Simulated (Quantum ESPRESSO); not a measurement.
# Bands by layer and vacuum level of trilayer T-ZrS2, part 3 of 5

Wanted: the bands by layer, the work function or ionisation potential, and valence spectra of trilayer T-ZrS2.

Quantum ESPRESSO 7.5; DFT, PBEsol, plane waves, ultrasoft GBRV pseudopotentials, scalar-relativistic (the session's first sound run).

So far, gap on the k-mesh (eV): step 2 (relaxing the atoms) 0.895; step 3 (self-consistent run) 0.864.

### 5. Bands by layer

The bands are solved at chosen points on the fixed potential, and their plane-wave coefficients give each state's share by layer.

bands.in

```
&control
  calculation = 'bands'
  prefix = 'pes'
  outdir = './tmp'
  pseudo_dir = './pp'
  verbosity = 'high'
/
&system
  ibrav = 0
  nat = 9
  ntyp = 2
  ecutwfc = 40.0
  ecutrho = 200.0
  occupations = 'smearing'
  nbnd = 48
  smearing = 'fd'
  degauss = 0.00147
/
&electrons
  conv_thr = 5.4e-08
  mixing_beta = 0.3
  electron_maxstep = 120
  mixing_mode = 'local-TF'
  diago_full_acc = .true.
/
ATOMIC_SPECIES
S 32.0600 s_pbesol_v1.4.uspp.F.UPF
Zr 91.2240 zr_pbesol_v1.uspp.F.UPF
CELL_PARAMETERS angstrom
 3.629999010 0.000000000 0.000000000
 -1.814999510 3.143669900 0.000000000
 0.000000000 0.000000000 29.615640980
ATOMIC_POSITIONS crystal
S 0.333333330 0.666666670 0.735893160
Zr 0.000000000 0.000000000 0.687253600
S 0.666666670 0.333333330 0.638602420
S 0.333333330 0.666666670 0.548648160
Zr 0.000000000 0.000000000 0.500000000
S 0.666666670 0.333333330 0.451351840
S 0.333333330 0.666666670 0.361397580
Zr 0.000000000 0.000000000 0.312746400
S 0.666666670 0.333333330 0.264106840
K_POINTS crystal
48
 0.33333333 0.33333333 0.00000000 1
 0.31666667 0.31666667 0.00000000 1
 0.30000000 0.30000000 0.00000000 1
 0.28333333 0.28333333 0.00000000 1
 0.26666667 0.26666667 0.00000000 1
 0.25000000 0.25000000 0.00000000 1
 ! [... 40 more points ...]
 0.36666667 0.26666667 0.00000000 1
 0.35000000 0.30000000 0.00000000 1
```

Started as:

```console
$ OMP_NUM_THREADS=1 mpirun -n 4 pw.x -nk 4 -in bands.in > bands.out
```

Log:

```text
[banner, memory and clock lines left out]
Program PWSCF v.7.5 starts

          URL

     Atomic positions and unit cell read from directory:
     ./tmp/pes.save/

     Message from routine setup:
     using ibrav=0 with symmetry is DISCOURAGED, use correct ibrav instead

     G-vector sticks info

     bravais-lattice index     =            0
     lattice parameter (alat)  =       6.8597  a.u.
     unit-cell volume          =    2280.6633 (a.u.)^3
     number of atoms/cell      =            9
     number of atomic types    =            2
     number of electrons       =        72.00
     number of Kohn-Sham states=           48
     kinetic-energy cutoff     =      40.0000  Ry
     charge density cutoff     =     200.0000  Ry
     Exchange-correlation= SLA  PW   PSX  PSC
                           (   1   4  10   8   0   0   0)

     celldm(1)=   6.859704  celldm(2)=   0.000000  celldm(3)=   0.000000
     celldm(4)=   0.000000  celldm(5)=   0.000000  celldm(6)=   0.000000

     crystal axes: (cart. coord. in units of alat)
               a(1) = (   1.000000   0.000000   0.000000 )
               a(2) = (  -0.500000   0.866025   0.000000 )
               a(3) = (   0.000000   0.000000   8.158581 )

     reciprocal axes: (cart. coord. in units 2 pi/alat)
               b(1) = (  1.000000  0.577351 -0.000000 )
               b(2) = (  0.000000  1.154701  0.000000 )
               b(3) = (  0.000000 -0.000000  0.122570 )

     PseudoPot. # 1 for S  read from file:
     ./pp/s_pbesol_v1.4.uspp.F.UPF
     Pseudo is Ultrasoft + core correction, Zval =  6.0
     Generated by new atomic code, or converted to UPF format
     Using radial grid of  907 points,  6 beta functions with:
                l(1) =   0
                l(2) =   0
                l(3) =   1
                l(4) =   1
                l(5) =   2
                l(6) =   2
     Q(r) pseudized with  8 coefficients,  rinner =    1.300   1.300   1.300
                                                       1.300   1.300

     PseudoPot. # 2 for Zr read from file:
     ./pp/zr_pbesol_v1.uspp.F.UPF
     Pseudo is Ultrasoft + core correction, Zval = 12.0
     Generated by new atomic code, or converted to UPF format
     Using radial grid of  887 points,  6 beta functions with:
                l(1) =   0
                l(2) =   0
                l(3) =   1
                l(4) =   1
                l(5) =   2
                l(6) =   2
     Q(r) pseudized with  6 coefficients,  rinner =    1.200   1.200   1.200
                                                       1.200   1.200

     atomic species   valence    mass     pseudopotential
     S                 6.00    32.06000     S ( 1.00)
     Zr               12.00    91.22400     Zr( 1.00)

     12 Sym. Ops., with inversion, found

                                    s                        frac. trans.

      isym =  1     identity

 cryst.   s( 1) = (     1          0          0      )
                  (     0          1          0      )
                  (     0          0          1      )

 cart.    s( 1) = (  1.0000000  0.0000000  0.0000000 )
                  (  0.0000000  1.0000000  0.0000000 )
                  (  0.0000000  0.0000000  1.0000000 )

      isym =  2     180 deg rotation - cart. axis [1,0,0]

 cryst.   s( 2) = (     1          0          0      )
                  (    -1         -1          0      )
                  (     0          0         -1      )

 cart.    s( 2) = (  1.0000000  0.0000000  0.0000000 )
                  (  0.0000000 -1.0000000  0.0000000 )
                  (  0.0000000  0.0000000 -1.0000000 )

      isym =  3     120 deg rotation - cryst. axis [0,0,1]

 cryst.   s( 3) = (     0          1          0      )
                  (    -1         -1          0      )
                  (     0          0          1      )

 cart.    s( 3) = ( -0.5000000 -0.8660258  0.0000000 )
                  (  0.8660250 -0.5000000  0.0000000 )
                  (  0.0000000  0.0000000  1.0000000 )

      isym =  4     120 deg rotation - cryst. axis [0,0,-1]

 cryst.   s( 4) = (    -1         -1          0      )
                  (     1          0          0      )
                  (     0          0          1      )

 cart.    s( 4) = ( -0.5000000  0.8660258  0.0000000 )
                  ( -0.8660250 -0.5000000  0.0000000 )
                  (  0.0000000  0.0000000  1.0000000 )

      isym =  5     180 deg rotation - cryst. axis [0,1,0]

 cryst.   s( 5) = (    -1         -1          0      )
[...]
cart.    s( 5) = ( -0.5000000 -0.8660258  0.0000000 )
[...]
isym =  6     180 deg rotation - cryst. axis [1,1,0]

 cryst.   s( 6) = (     0          1          0      )
[...]
cart.    s( 6) = ( -0.5000000  0.8660258  0.0000000 )
[...]
isym =  7     inversion

 cryst.   s( 7) = (    -1          0          0      )
[...]
cart.    s( 7) = ( -1.0000000 -0.0000000  0.0000000 )
[...]
isym =  8     inv. 180 deg rotation - cart. axis [1,0,0]

 cryst.   s( 8) = (    -1          0          0      )
[...]
cart.    s( 8) = ( -1.0000000 -0.0000000  0.0000000 )
[...]
isym =  9     inv. 120 deg rotation - cryst. axis [0,0,1]

 cryst.   s( 9) = (     0         -1          0      )
[...]
cart.    s( 9) = (  0.5000000  0.8660258  0.0000000 )
[...]
isym = 10     inv. 120 deg rotation - cryst. axis [0,0,-1]

 cryst.   s(10) = (     1          1          0      )
[...]
cart.    s(10) = (  0.5000000 -0.8660258  0.0000000 )
[...]
isym = 11     inv. 180 deg rotation - cryst. axis [0,1,0]

 cryst.   s(11) = (     1          1          0      )
                  (     0         -1          0      )
                  (     0          0          1      )

 cart.    s(11) = (  0.5000000  0.8660258  0.0000000 )
                  (  0.8660250 -0.5000000  0.0000000 )
                  (  0.0000000  0.0000000  1.0000000 )

      isym = 12     inv. 180 deg rotation - cryst. axis [1,1,0]

 cryst.   s(12) = (     0         -1          0      )
                  (    -1          0          0      )
                  (     0          0          1      )

 cart.    s(12) = (  0.5000000 -0.8660258  0.0000000 )
                  ( -0.8660250 -0.5000000  0.0000000 )
                  (  0.0000000  0.0000000  1.0000000 )

   Cartesian axes

     site n.     atom                  positions (alat units)
         1        S      tau(   1) = (  -0.0000000   0.5773500   6.0038440  )
[...]
8        Zr     tau(   8) = (  0.0000000  0.0000000  0.3127464  )
         9        S      tau(   9) = (  0.6666667  0.3333333  0.2641068  )

     number of k points=    48  Fermi-Dirac smearing, width (Ry)=  0.0015
                       cart. coord. in units 2pi/alat
        k(    1) = (   0.3333333   0.5773505   0.0000000), wk =   0.0416667
        k(    2) = (   0.3166667   0.5484830   0.0000000), wk =   0.0416667
        k(    3) = (   0.3000000   0.5196155   0.0000000), wk =   0.0416667
        k(    4) = (   0.2833333   0.4907480   0.0000000), wk =   0.0416667
        k(    5) = (   0.2666667   0.4618804   0.0000000), wk =   0.0416667
        k(    6) = (   0.2500000   0.4330129   0.0000000), wk =   0.0416667
        k(    7) = (   0.2333333   0.4041454   0.0000000), wk =   0.0416667
        k(    8) = (   0.2166667   0.3752779   0.0000000), wk =   0.0416667
        k(    9) = (   0.2000000   0.3464103   0.0000000), wk =   0.0416667
        k(   10) = (   0.1833333   0.3175428   0.0000000), wk =   0.0416667
        k(   11) = (   0.1666667   0.2886753   0.0000000), wk =   0.0416667
        k(   12) = (   0.1500000   0.2598077   0.0000000), wk =   0.0416667
        k(   13) = (   0.1333333   0.2309402   0.0000000), wk =   0.0416667
        k(   14) = (   0.1166667   0.2020727   0.0000000), wk =   0.0416667
        k(   15) = (   0.1000000   0.1732052   0.0000000), wk =   0.0416667
        k(   16) = (   0.0833333   0.1443376   0.0000000), wk =   0.0416667
[...]
cryst. coord.
[...]
k(   41) = (   0.4666667   0.0666667   0.0000000), wk =   0.0416667
        k(   42) = (   0.4500000   0.1000000   0.0000000), wk =   0.0416667
        k(   43) = (   0.4333333   0.1333333   0.0000000), wk =   0.0416667
        k(   44) = (   0.4166667   0.1666667   0.0000000), wk =   0.0416667
        k(   45) = (   0.4000000   0.2000000   0.0000000), wk =   0.0416667
        k(   46) = (   0.3833333   0.2333333   0.0000000), wk =   0.0416667
        k(   47) = (   0.3666667   0.2666667   0.0000000), wk =   0.0416667
        k(   48) = (   0.3500000   0.3000000   0.0000000), wk =   0.0416667

     Dense  grid:   109115 G-vectors     FFT dimensions: (  32,  32, 256)

     Smooth grid:    77895 G-vectors     FFT dimensions: (  27,  27, 225)

     Dynamical RAM for                 wfc:       7.14 MB

     Dynamical RAM for     wfc (w. buffer):       7.14 MB

     Dynamical RAM for           str. fact:       3.33 MB

     Dynamical RAM for           local pot:       0.00 MB

     Dynamical RAM for          nlocal pot:      24.08 MB

     Dynamical RAM for                qrad:       2.27 MB

     Dynamical RAM for          rho,v,vnew:      10.99 MB

     Dynamical RAM for           G-vectors:       6.84 MB

     Dynamical RAM for          h,s,v(r/c):       0.42 MB

     Dynamical RAM for          <psi|beta>:       0.12 MB

     Dynamical RAM for                 psi:      14.27 MB

     Dynamical RAM for                hpsi:      14.27 MB

     Dynamical RAM for                spsi:      14.27 MB

     Dynamical RAM for      wfcinit/wfcrot:      14.33 MB

     Dynamical RAM for           addusdens:      81.16 MB

     The potential is recalculated from file :
     ./tmp/pes.save/charge-density

     negative rho (up, down):  1.906E-01 0.000E+00
     Starting wfcs are   63 randomized atomic wfcs

     Band Structure Calculation
     Davidson diagonalization with overlap

     Computing kpt #:     1  of    12 on this pool

     Computing kpt #:     2  of    12 on this pool

     Computing kpt #:     3  of    12 on this pool

     Computing kpt #:     4  of    12 on this pool

     Computing kpt #:     5  of    12 on this pool

     Computing kpt #:     6  of    12 on this pool

     Computing kpt #:     7  of    12 on this pool

     Computing kpt #:     8  of    12 on this pool

     Computing kpt #:     9  of    12 on this pool

     Computing kpt #:    10  of    12 on this pool

     Computing kpt #:    11  of    12 on this pool

     Computing kpt #:    12  of    12 on this pool

     ethr =  7.50E-11,  avg # of iterations = 69.2

     End of band structure calculation

          k = 0.3333 0.5774 0.0000 (  9735 PWs)   bands (ev):

   -46.9850 -46.9850 -46.9792 -25.1713 -25.1713 -25.1711 -25.1711 -25.1679
   -25.1679 -25.0584 -25.0584 -25.0548  -9.7065  -9.7065  -9.7020  -9.7020
    -9.6173  -9.6173  -1.9868  -1.9868  -1.8887  -1.8887  -1.8831  -1.6876
    -1.6876  -1.6449  -1.3842  -0.3523  -0.3523  -0.3389  -0.2015  -0.2015
    -0.0511  -0.0511   0.0425   0.3399   3.9729   4.0446   4.1026   4.6711
     4.6711   4.8355   4.8355   4.9939   4.9939   6.9098   6.9098   7.1745

          k = 0.3167 0.5485 0.0000 (  9759 PWs)   bands (ev):

   -46.9851 -46.9851 -46.9793 -25.1858 -25.1858 -25.1826 -25.1550 -25.1550
   -25.1516 -25.0586 -25.0586 -25.0550  -9.7485  -9.7220  -9.7003  -9.6730
    -9.6122  -9.6122  -2.0339  -2.0163  -1.9891  -1.9176  -1.8135  -1.7276
    -1.6342  -1.5228  -1.3152  -0.3889  -0.3658  -0.3611  -0.2562  -0.1916
    -0.0314  -0.0123   0.0894   0.3461   3.9675   4.0277   4.0697   4.5774
     4.7552   4.8030   4.9286   4.9500   5.0332   6.7897   6.9995   7.0732

          k = 0.3000 0.5196 0.0000 (  9747 PWs)   bands (ev):

   -46.9854 -46.9854 -46.9796 -25.1972 -25.1972 -25.1940 -25.1385 -25.1385
   -25.1351 -25.0595 -25.0595 -25.0559  -9.7913  -9.7525  -9.7064  -9.6577
    -9.6079  -9.6058  -2.1292  -2.0810  -2.0614  -1.9542  -1.7995  -1.7147
    -1.5029  -1.3619  -1.1701  -0.4734  -0.4090  -0.3938  -0.3303  -0.1981
[...]
k = 0.2833 0.4907 0.0000 (  9775 PWs)   bands (ev):

[...]
k = 0.2667 0.4619 0.0000 (  9765 PWs)   bands (ev):

[...]
k = 0.2500 0.4330 0.0000 (  9771 PWs)   bands (ev):

[...]
k = 0.2333 0.4041 0.0000 (  9761 PWs)   bands (ev):

[...]
k = 0.2167 0.3753 0.0000 (  9759 PWs)   bands (ev):

[...]
k = 0.2000 0.3464 0.0000 (  9743 PWs)   bands (ev):

[...]
k = 0.1833 0.3175 0.0000 (  9753 PWs)   bands (ev):

[...]
k = 0.1667 0.2887 0.0000 (  9741 PWs)   bands (ev):

[...]
k = 0.1500 0.2598 0.0000 (  9705 PWs)   bands (ev):

[...]
k = 0.1333 0.2309 0.0000 (  9707 PWs)   bands (ev):

[...]
k = 0.1167 0.2021 0.0000 (  9695 PWs)   bands (ev):

[...]
k = 0.1000 0.1732 0.0000 (  9681 PWs)   bands (ev):

[...]
k = 0.0833 0.1443 0.0000 (  9665 PWs)   bands (ev):

[...]
k = 0.4667 0.3464 0.0000 (  9776 PWs)   bands (ev):

[...]
k = 0.4500 0.3753 0.0000 (  9761 PWs)   bands (ev):

[...]
k = 0.4333 0.4041 0.0000 (  9765 PWs)   bands (ev):

[...]
k = 0.4167 0.4330 0.0000 (  9761 PWs)   bands (ev):

[...]
k = 0.4000 0.4619 0.0000 (  9775 PWs)   bands (ev):

[...]
k = 0.3833 0.4907 0.0000 (  9777 PWs)   bands (ev):

[...]
k = 0.3667 0.5196 0.0000 (  9783 PWs)   bands (ev):

[...]
-0.1069   0.1807   0.1889   0.3428   3.9007   3.9291   3.9308   4.7053
     4.8024   4.8576   4.9389   4.9840   5.0353   6.7539   6.8831   7.1008

          k = 0.3500 0.5485 0.0000 (  9767 PWs)   bands (ev):

   -46.9851 -46.9851 -46.9793 -25.1869 -25.1869 -25.1836 -25.1541 -25.1541
   -25.1507 -25.0586 -25.0586 -25.0550  -9.7526  -9.7231  -9.7062  -9.6684
    -9.6078  -9.6078  -2.0597  -2.0043  -1.9968  -1.9357  -1.7999  -1.7350
    -1.6198  -1.5088  -1.3090  -0.3862  -0.3720  -0.3516  -0.2283  -0.2251
    -0.0804   0.0342   0.0925   0.3427   3.9636   4.0181   4.0497   4.6360
     4.7626   4.7892   4.9064   4.9642   5.0228   6.8040   7.0031   7.0615

     XML data file, pseudopotentials, collected wavefunctions

                                        0.00s GPU  (     713 calls)
```

The job ended after 1.8 min (4 MPI ranks of Intel Xeon Platinum 8488C (Sapphire Rapids), shared host).

A(k,E), total over k along the path and E. Zero: valence-band maximum.

Ten even steps from '_' (0.1 eV⁻¹) to '@' (8.1 eV⁻¹), each cell a mean:
```
____..::--====--====--..__..::--==--::..____________________
____....::::....______________________....::------::..______
++++++==========--..__________..::--==**######**##%%%%##**++
**++====--::....--====--------====****==::..........::--++**
++++++++++******==------------++++::..________________::==++
__....::----==++**%%@@%%##%%%%**==::..____________..==--..__
__________________....--==--::::::--========----==--..______
______________________......____________....::::..__________
________________..::::++##++--::....________________________
__________::====--++%%%%**%%%%**++==--::::........__________
....::======::--**##++::::::==**++**************++--::......
******--::--++++++--..::..::::----..::--====----++**++++****
@@@@%%%%%%%%**++::..............--==----==++++++++**%%@@@@@@
::--++##**++++********######******##%%####%%%%%%%%##****--::
****++====**##**++****++==++****++++**++==----==========****
@@%%######**==----::::::::::::::----==++==::::....::--++%%@@
....::::......::::::::::::::::::::::::::====--::::--====::..
______________________......______________..::----::..______
____________________________________________________________
____________________________________________________________
____________________________________________________________
____________________________________________________________
```
Columns: k along the path (Å⁻¹) from 0 to 2.73; rows upwards: E (eV) from -7.26 to 4.67.

A(k,E), top over k along the path and E. Zero: valence-band maximum.

Ten even steps from '0' (0.01 eV⁻¹) to '9' (2.06 eV⁻¹), each cell a mean:
```
001234443321012343200000000000
001122110000000000011234321100
566544442100000113468888899865
655432113332223346643111112356
555556654323333452100000000245
011223456898788632100000013310
000000000113432123443332331000
000000000000100000001122100000
000000001124542111000000000000
000001333466456543321111000000
001333124542223444555555422100
454212443211111231123333454444
887777542100110123223333357888
124554455556665556767778765532
654346765554445555554333333356
665554333222222233333111112356
001110011122222111112322223210
000000000000000000000012210000
000000000000000000000000000000
000000000000000000000000000000
000000000000000000000000000000
000000000000000000000000000000
```
Columns: k along the path (Å⁻¹) from 0 to 2.73; rows upwards: E (eV) from -7.26 to 4.67.

A(k,E), middle over k along the path and E. Zero: valence-band maximum.

Ten even steps from '_' (0.01 eV⁻¹) to '@' (2.76 eV⁻¹), each cell a mean:
```
____....::----::------......::----::::..____________________
____....::::....______________________....::------::..______
==++++====--==--::..__________..::::--++**####**##%%%%##++==
**++==----::....::----::::::------++**==::............--++**
++++++++==++++++==--::::::::--====::..________________::====
__....::----====**%%%%%%####%%++--::..____________..----..__
__________________....--==--::..::--====----::::----..______
______________________......____________....::::..__________
________________..::::==**++--::....________________________
__________..::--::--**##**####==----::::::........__________
......------::::++**==......==++++++++============--::......
++++++--::--==++==--..........----..::--==------==++====++++
##******##**++==::..__......__..--==----====++++++******####
..::==**++++++******++************####************++**++--..
======----==++====++++++++++++++====++--::::::------::--====
@@%%******++==--::..............::::--====::::..::::--==##@@
....::::::....::::::..........::::::::::----::..::--====::..
______________________........____________..------::..______
____________________________________________________________
____________________________________________________________
____________________________________________________________
____________________________________________________________
```
Columns: k along the path (Å⁻¹) from 0 to 2.73; rows upwards: E (eV) from -7.26 to 4.67.

[end of part 3 of 5]

[Logs are printed without paths, hosts, clocks, repeated set-up lines and the standing remarks that a program may print on its own settings, such as how far it seeks lower states.]

[Hosts, paths, dates, database ids (printed as entryN), source tags and the programs' standing remarks are cut or masked in the printed files.]

[Maps of the electrostatic potential energy from the unnamed code leave out the sawtooth potential of an applied field or a dipole correction, so their vacuum need not be flat; work functions include it.]
